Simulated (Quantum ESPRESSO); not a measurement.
**K2MnF4: which magnetic order is lowest**

Wanted: the moments of K2MnF4 and the energy of each order that was tried.

Calculated with Quantum ESPRESSO 7.5; PBE with U = 4 eV on Mn d (ortho-atomic projectors); plane waves with GBRV 1.5 PBE potentials, no spin-orbit coupling.

**1. Set-up**

The structure is tetragonal, space group I4/mmm (No. 139). Conventional cell: a = 4.155 Å, b = 4.155 Å, c = 13.205 Å, α = 90.00°, β = 90.00°, γ = 90.00°. Nearest to K lie 9 F at 2.57 to 2.94 Å. Nearest to Mn lie 6 F at 2.08 to 2.11 Å. Nearest to F lie 1 Mn at 2.11 Å and 5 K at 2.57 to 2.94 Å. Nearest to F lie 2 Mn at 2.08 Å and 4 K at 2.83 Å. Farther neighbours and most contacts between anions are not listed.

The cell comes from Materials Project 2023-11-01, a database of computed structures, and need not be the stable phase.

**2. Run 1 (ferro +)**

The signs are those of the starting moments on the seeded atoms, the atoms that are given a moment.

pw.in reads:

```
&CONTROL
  calculation = 'scf'
  prefix = 'pwscf'
  outdir = './tmp'
  pseudo_dir = './pseudo'
  disk_io = 'nowf'
/
&SYSTEM
  ibrav = 0
  celldm(1) = 8
  nat = 7
  ntyp = 3
  ecutwfc = 40
  ecutrho = 280
  nbnd = 44
  occupations = 'smearing'
  smearing = 'fd'
  degauss = 0.00367493
  nspin = 2
  starting_magnetization(1) = 0
  starting_magnetization(2) = 0.3
  starting_magnetization(3) = 0
/
&ELECTRONS
  conv_thr = 1.4d-08
  electron_maxstep = 150
  mixing_beta = 0.3
/
ATOMIC_SPECIES
K      39.0983 k_pbe_v1.4.uspp.F.UPF
Mn     54.9380 mn_pbe_v1.5.uspp.F.UPF
F      18.9984 f_pbe_v1.4.uspp.F.UPF
CELL_PARAMETERS alat
  -0.4906821495476    0.4906821495476    1.5596415542284
   0.4906821495476   -0.4906821495476    1.5596415542284
   0.4906821495476    0.4906821495476   -1.5596415542284
ATOMIC_POSITIONS crystal
K       0.3545995600    0.3545995600    0.0000000000
K       0.6454004400    0.6454004400    0.0000000000
Mn      0.0000000000    0.0000000000    0.0000000000
F       0.1597634600    0.1597634600    0.0000000000
F       0.8402365400    0.8402365400    0.0000000000
F       0.5000000000    0.0000000000    0.5000000000
F       0.0000000000    0.5000000000    0.5000000000
K_POINTS automatic
8 8 8 0 0 0
HUBBARD {ortho-atomic}
U Mn-3d 4.0000
```

Launch:

```bash
$ OMP_NUM_THREADS=1 mpirun -n 4 pw.x -nk 4 -in pw.in > pw.out
```

Log:

```text
Program PWSCF v.7.5 starts

     Message from routine setup:
     using ibrav=0 with symmetry is DISCOURAGED, use correct ibrav instead

     K-points division:     npool     =       4
     Subspace diagonalization in iterative solution of the eigenvalue problem:

     G-vector sticks info
     --------------------
     sticks:   dense  smooth     PW     G-vecs:    dense   smooth      PW
     Sum        3087    1769    617                60875    26355    5429

     Using Slab Decomposition

     bravais-lattice index     =            0
     lattice parameter (alat)  =       8.0000  a.u.
     unit-cell volume          =     769.0512 (a.u.)^3
     number of atoms/cell      =            7
     number of atomic types    =            3
     number of electrons       =        61.00
     number of Kohn-Sham states=           44
     kinetic-energy cutoff     =      40.0000  Ry
     charge density cutoff     =     280.0000  Ry
     scf convergence threshold =      1.4E-08
     mixing beta               =       0.3000
     number of iterations used =            8  plain     mixing
     Exchange-correlation=  SLA  PW   PBX  PBC
                           (   1   4   3   4   0   0   0)
     Hubbard projectors: ortho-atomic
     Hubbard parameters of DFT+U (Dudarev formulation) in eV:
     U(Mn-3d) =  4.0000

     Internal variables: lda_plus_u =T, lda_plus_u_kind = 0

     Internal variables: orbital_resolved =F, hub_pot_fix =F, apply_U = F

     celldm(1)=   8.000000  celldm(2)=   0.000000  celldm(3)=   0.000000
     celldm(4)=   0.000000  celldm(5)=   0.000000  celldm(6)=   0.000000

     crystal axes: (cart. coord. in units of alat)
               a(1) = (  -0.490682   0.490682   1.559642 )
               a(2) = (   0.490682  -0.490682   1.559642 )
               a(3) = (   0.490682   0.490682  -1.559642 )

     reciprocal axes: (cart. coord. in units 2 pi/alat)
               b(1) = ( -0.000000  1.018990  0.320586 )
               b(2) = (  1.018990 -0.000000  0.320586 )
               b(3) = (  1.018990  1.018990  0.000000 )

     PseudoPot. # 1 for K  read from file:
     k_pbe_v1.4.uspp.F.UPF
     Pseudo is Ultrasoft + core correction, Zval =  9.0
     Generated by new atomic code, or converted to UPF format
     Using radial grid of  841 points,  6 beta functions with:
                l(1) =   0
                l(2) =   0
                l(3) =   1
                l(4) =   1
                l(5) =   2
                l(6) =   2
     Q(r) pseudized with  6 coefficients,  rinner =    1.500   1.500   1.500
                                                       1.500   1.500

     PseudoPot. # 2 for Mn read from file:
     mn_pbe_v1.5.uspp.F.UPF
     Pseudo is Ultrasoft + core correction, Zval = 15.0
     Generated by new atomic code, or converted to UPF format
     Using radial grid of  859 points,  6 beta functions with:
                l(1) =   0
                l(2) =   0
                l(3) =   1
                l(4) =   1
                l(5) =   2
                l(6) =   2
     Q(r) pseudized with  8 coefficients,  rinner =    0.950   0.950   0.950
                                                       0.950   0.950

     PseudoPot. # 3 for F  read from file:
     f_pbe_v1.4.uspp.F.UPF
     Pseudo is Ultrasoft, Zval =  7.0
     Generated by new atomic code, or converted to UPF format
     Using radial grid of  799 points,  4 beta functions with:
                l(1) =   0
                l(2) =   0
                l(3) =   1
                l(4) =   1
     Q(r) pseudized with  8 coefficients,  rinner =    0.950   0.950   0.950

     atomic species   valence    mass     pseudopotential
     K                 9.00    39.09830     K ( 1.00)
     Mn               15.00    54.93800     Mn( 1.00)
     F                 7.00    18.99840     F ( 1.00)

     Starting magnetic structure
     atomic species   magnetization
     K               0.000
     Mn              0.300
     F               0.000

     16 Sym. Ops., with inversion, found

   Cartesian axes

     site n.     atom                  positions (alat units)
         1        K      tau(   1) = (  -0.0000000   0.0000000   1.1060964  )
         2        K      tau(   2) = (  -0.0000000   0.0000000   2.0131867  )
         3        Mn     tau(   3) = (   0.0000000   0.0000000   0.0000000  )
         4        F      tau(   4) = (  -0.0000000   0.0000000   0.4983475  )
         5        F      tau(   5) = (   0.0000000  -0.0000000   2.6209356  )
         6        F      tau(   6) = (   0.0000000   0.4906821   0.0000000  )
         7        F      tau(   7) = (   0.4906821   0.0000000   0.0000000  )

     number of k points=    59  Fermi-Dirac smearing, width (Ry)=  0.0037
                       cart. coord. in units 2pi/alat
        k(    1) = (   0.0000000   0.0000000   0.0000000), wk =   0.0019531
        k(    2) = (   0.1273737   0.1273737   0.0000000), wk =   0.0078125
        k(    3) = (   0.2547474   0.2547474   0.0000000), wk =   0.0078125
        k(    4) = (   0.3821211   0.3821211   0.0000000), wk =   0.0078125
        k(    5) = (  -0.5094948  -0.5094948   0.0000000), wk =   0.0039062
        [... 54 further k-points ...]

     Dense  grid:    60875 G-vectors     FFT dimensions: (  75,  75,  75)

     Smooth grid:    26355 G-vectors     FFT dimensions: (  60,  60,  60)

     Check: negative core charge=   -0.000019
     Generating pointlists ...
     new r_m :   0.2507 (alat units)  2.0056 (a.u.) for type    1
     new r_m :   0.2024 (alat units)  1.6193 (a.u.) for type    2
     new r_m :   0.2024 (alat units)  1.6193 (a.u.) for type    3

     Initial potential from superposition of free atoms

     starting charge      59.4931, renormalised to      61.0000

     STARTING HUBBARD OCCUPATIONS:

     =================== HUBBARD OCCUPATIONS ===================
     ------------------------ ATOM    3 ------------------------
     Tr[ns(  3)] (up, down, total) =   5.00000  0.00000  5.00000
     Atomic magnetic moment for atom   3 =   5.00000
     [... lines left out ...]
     Number of occupied Hubbard levels =    5.0000

     Atomic wfc used for Hubbard projectors are orthogonalized

     Starting wfcs are   45 randomized atomic wfcs

     Self-consistent Calculation

     iteration #  1     ecut=    40.00 Ry     beta= 0.30
     Davidson diagonalization with overlap
     ethr =  1.00E-02,  avg # of iterations =  7.0

     =================== HUBBARD OCCUPATIONS ===================
     ------------------------ ATOM    3 ------------------------
     Tr[ns(  3)] (up, down, total) =   4.94788  0.14405  5.09192
     Atomic magnetic moment for atom   3 =   4.80383
     [... lines left out ...]
     Number of occupied Hubbard levels =    5.0919

     Threshold (ethr) on eigenvalues was too large:
     Diagonalizing with lowered threshold

     Davidson diagonalization with overlap
     ethr =  9.13E-04,  avg # of iterations =  2.0

     total energy              =    -520.25431319 Ry
     estimated scf accuracy    <       0.57353444 Ry

     total magnetization       =     5.00 Bohr mag/cell
     absolute magnetization    =     5.00 Bohr mag/cell

     iteration #  2     ecut=    40.00 Ry     beta= 0.30
     Davidson diagonalization with overlap
     ethr =  9.40E-04,  avg # of iterations =  2.2

     total energy              =    -520.31317665 Ry
     estimated scf accuracy    <       0.07476689 Ry

     total magnetization       =     5.00 Bohr mag/cell
     absolute magnetization    =     5.00 Bohr mag/cell

     iteration #  3     ecut=    40.00 Ry     beta= 0.30
     Davidson diagonalization with overlap
     ethr =  1.23E-04,  avg # of iterations =  9.0

     negative rho (up, down):  0.000E+00 1.226E-04

     total energy              =    -520.32301452 Ry
     estimated scf accuracy    <       0.02194756 Ry

     total magnetization       =     5.00 Bohr mag/cell
     absolute magnetization    =     5.00 Bohr mag/cell

     [... further iterations left out ...]

     iteration #  8     ecut=    40.00 Ry     beta= 0.30
     Davidson diagonalization with overlap
     ethr =  8.01E-09,  avg # of iterations =  4.0

     negative rho (up, down):  0.000E+00 4.202E-04

     total energy              =    -520.32577020 Ry
     estimated scf accuracy    <       0.00000403 Ry

     total magnetization       =     5.00 Bohr mag/cell
     absolute magnetization    =     5.01 Bohr mag/cell

     iteration #  9     ecut=    40.00 Ry     beta= 0.30
     Davidson diagonalization with overlap
     ethr =  6.61E-09,  avg # of iterations =  2.0

     negative rho (up, down):  0.000E+00 4.180E-04

     total energy              =    -520.32577131 Ry
     estimated scf accuracy    <       0.00000010 Ry

     total magnetization       =     5.00 Bohr mag/cell
     absolute magnetization    =     5.01 Bohr mag/cell

     iteration # 10     ecut=    40.00 Ry     beta= 0.30
     Davidson diagonalization with overlap
     ethr =  1.69E-10,  avg # of iterations =  4.4

     negative rho (up, down):  0.000E+00 4.182E-04

     total energy              =    -520.32577145 Ry
     estimated scf accuracy    <       0.00000006 Ry

     total magnetization       =     5.00 Bohr mag/cell
     absolute magnetization    =     5.01 Bohr mag/cell

     iteration # 11     ecut=    40.00 Ry     beta= 0.30
     Davidson diagonalization with overlap
     ethr =  1.05E-10,  avg # of iterations =  2.0

     negative rho (up, down):  0.000E+00 4.176E-04

     Magnetic moment per site  (integrated on atomic sphere of radius R)
     atom   1 (R=0.251)  charge=  7.3153  magn=  0.0010
     atom   2 (R=0.251)  charge=  7.3153  magn=  0.0010
     atom   3 (R=0.202)  charge= 12.3042  magn=  4.1998
     atom   4 (R=0.202)  charge=  6.6323  magn=  0.0302
     atom   5 (R=0.202)  charge=  6.6323  magn=  0.0302
     atom   6 (R=0.202)  charge=  6.6776  magn=  0.0568
     atom   7 (R=0.202)  charge=  6.6776  magn=  0.0568

     End of self-consistent calculation

     =================== HUBBARD OCCUPATIONS ===================
     ------------------------ ATOM    3 ------------------------
     Tr[ns(  3)] (up, down, total) =   4.98684  0.22449  5.21132
     Atomic magnetic moment for atom   3 =   4.76235
     [... lines left out ...]
     Number of occupied Hubbard levels =    5.2113

     Number of k-points >= 100: set verbosity='high' to print the bands.

     the Fermi energy is     6.4953 ev

!    total energy              =    -520.32577156 Ry
     estimated scf accuracy    <          3.6E-09 Ry
     smearing contrib. (-TS)   =      -0.00000000 Ry
     internal energy E=F+TS    =    -520.32577156 Ry

     The total energy is F=E-TS. E is the sum of the following terms:
     one-electron contribution =    -345.50966593 Ry
     hartree contribution      =     199.83430974 Ry
     xc contribution           =     -82.79071043 Ry
     ewald contribution        =    -291.89270982 Ry
     Hubbard energy            =       0.03300488 Ry

     total magnetization       =     5.00 Bohr mag/cell
     absolute magnetization    =     5.01 Bohr mag/cell

     convergence has been achieved in  11 iterations

=------------------------------------------------------------------------------=
   JOB DONE.
=------------------------------------------------------------------------------=
```

Elapsed: 3.1 min, on 4 MPI ranks of Arm Neoverse V2, shared host; peak memory 1 GiB; 13 min of CPU time.

Spin moment in the atom's sphere by atom:

| atom | spin moment in the atom's sphere (μB) |
| --- | --- |
| K1 | 0.00 |
| K2 | 0.00 |
| Mn3 | 4.20 |
| F4 | 0.03 |
| F5 | 0.03 |
| F6 | 0.06 |
| F7 | 0.06 |

This step gave:

| Property | Result |
| --- | --- |
| smearing term TS | 1.64e-11 eV |
| magnetization | 5 μB |
| absolute magnetization | 5.01 μB |
| final state | ferromagnetic |

Spin density in the ac plane of the conventional cell at fractional y = 0.000, with atoms of K and Mn and F within 0.2 Å of it.

Values in e/Å³, 24 rows by 14 columns, each cell a mean:
```
4.3 2.3 0.6 0.1 0.0 0.0 0.1 0.1 0.0 0.0 0.1 0.3 1.2 3.4
0.3 0.2 0.1 0.0 0.0 0.0 0.0 0.0 0.0 0.0 0.0 0.1 0.1 0.3
0.0 0.0 0.0 0.0 0.0 0.0 0.0 0.0 0.0 0.0 0.0 0.0 0.0 0.0
0.1 0.0 0.0 0.0 0.0 0.0 0.0 0.0 0.0 0.0 0.0 0.0 0.0 0.1
0.0 0.0 0.0 0.0 0.0 0.0 0.0 0.0 0.0 0.0 0.0 0.0 0.0 0.0
0.0 0.0 0.0 0.0 0.0 0.0 0.0 0.0 0.0 0.0 0.0 0.0 0.0 0.0
0.0 0.0 0.0 0.0 0.0 0.0 0.0 0.0 0.0 0.0 0.0 0.0 0.0 0.0
0.0 0.0 0.0 0.0 0.0 0.0 0.0 0.0 0.0 0.0 0.0 0.0 0.0 0.0
0.0 0.0 0.0 0.0 0.0 0.0 0.0 0.0 0.0 0.0 0.0 0.0 0.0 0.0
0.0 0.0 0.0 0.0 0.0 0.0 0.0 0.0 0.0 0.0 0.0 0.0 0.0 0.0
0.0 0.0 0.0 0.0 0.0 0.0 0.0 0.0 0.0 0.0 0.0 0.0 0.0 0.0
0.0 0.0 0.0 0.0 0.0 0.0 0.1 0.1 0.1 0.0 0.0 0.0 0.0 0.0
0.0 0.0 0.0 0.0 0.0 0.0 0.1 0.1 0.0 0.0 0.0 0.0 0.0 0.0
0.0 0.0 0.0 0.0 0.0 0.0 0.0 0.0 0.0 0.0 0.0 0.0 0.0 0.0
0.0 0.0 0.0 0.0 0.0 0.0 0.0 0.0 0.0 0.0 0.0 0.0 0.0 0.0
0.0 0.0 0.0 0.0 0.0 0.0 0.0 0.0 0.0 0.0 0.0 0.0 0.0 0.0
0.0 0.0 0.0 0.0 0.0 0.0 0.0 0.0 0.0 0.0 0.0 0.0 0.0 0.0
0.0 0.0 0.0 0.0 0.0 0.0 0.0 0.0 0.0 0.0 0.0 0.0 0.0 0.0
0.0 0.0 0.0 0.0 0.0 0.0 0.0 0.0 0.0 0.0 0.0 0.0 0.0 0.0
0.0 0.0 0.0 0.0 0.0 0.0 0.0 0.0 0.0 0.0 0.0 0.0 0.0 0.0
0.1 0.0 0.0 0.0 0.0 0.0 0.0 0.0 0.0 0.0 0.0 0.0 0.0 0.1
0.0 0.0 0.0 0.0 0.0 0.0 0.0 0.0 0.0 0.0 0.0 0.0 0.0 0.0
0.8 0.5 0.2 0.1 0.0 0.0 0.0 0.0 0.0 0.0 0.0 0.1 0.3 0.7
6.0 3.4 0.9 0.2 0.0 0.0 0.1 0.1 0.0 0.0 0.1 0.4 1.7 5.0
```
Columns run along a (4.2 Å), rows up along c (13.2 Å), edges of the conventional cell, whose origin can differ from the input's. Atoms in or near the plane, at fractional coordinates: K at (0.00, 0.35), K at (0.00, 0.65), Mn at (0.00, 0.00), F at (0.00, 0.16), F at (0.00, 0.84), F at (0.50, 0.50), F at (0.50, 0.00).

Valence density in the ac plane of the conventional cell at fractional y = 0.000, with atoms of K and Mn and F within 0.2 Å of it. It is the smooth field of the valence electrons, not physical close to the nuclei.

Ten steps, logarithmic in the rise over the least value, from '0' (0 e/Å³) to '9' (15 e/Å³), each cell a mean:
```
98523578642369
43211223211123
54310000000235
98520000001368
76310000001257
22100000000012
32100000000123
66420000001356
66531000002466
65320000001245
21101344321011
00013689742000
00012578642000
32111223211123
66421000001356
66531000002466
65310000001245
21100000000011
33100000000123
87420000001358
87420000001368
43210000000124
64211344321235
99633689753479
```
Columns run along a (4.2 Å), rows up along c (13.2 Å), edges of the conventional cell, whose origin can differ from the input's. Atoms in or near the plane, at fractional coordinates: K at (0.00, 0.35), K at (0.00, 0.65), Mn at (0.00, 0.00), F at (0.00, 0.16), F at (0.00, 0.84), F at (0.50, 0.50), F at (0.50, 0.00).

(Part 1 of 3 ends here.)

[Logs and program files are shortened in this print: banners, set-up blocks, solver, clock and traceback lines can be left out without a mark of their own.]

[Logs are printed without paths, hosts, clocks, repeated set-up lines and the standing remarks that a program may print on its own settings, such as how far it seeks lower states.]

[Hosts, paths, dates, database ids (printed as entryN), source tags and the programs' standing remarks are cut or masked in the printed files.]

[Where a cell is said to come from a database of computed structures, the database is the Materials Project.]
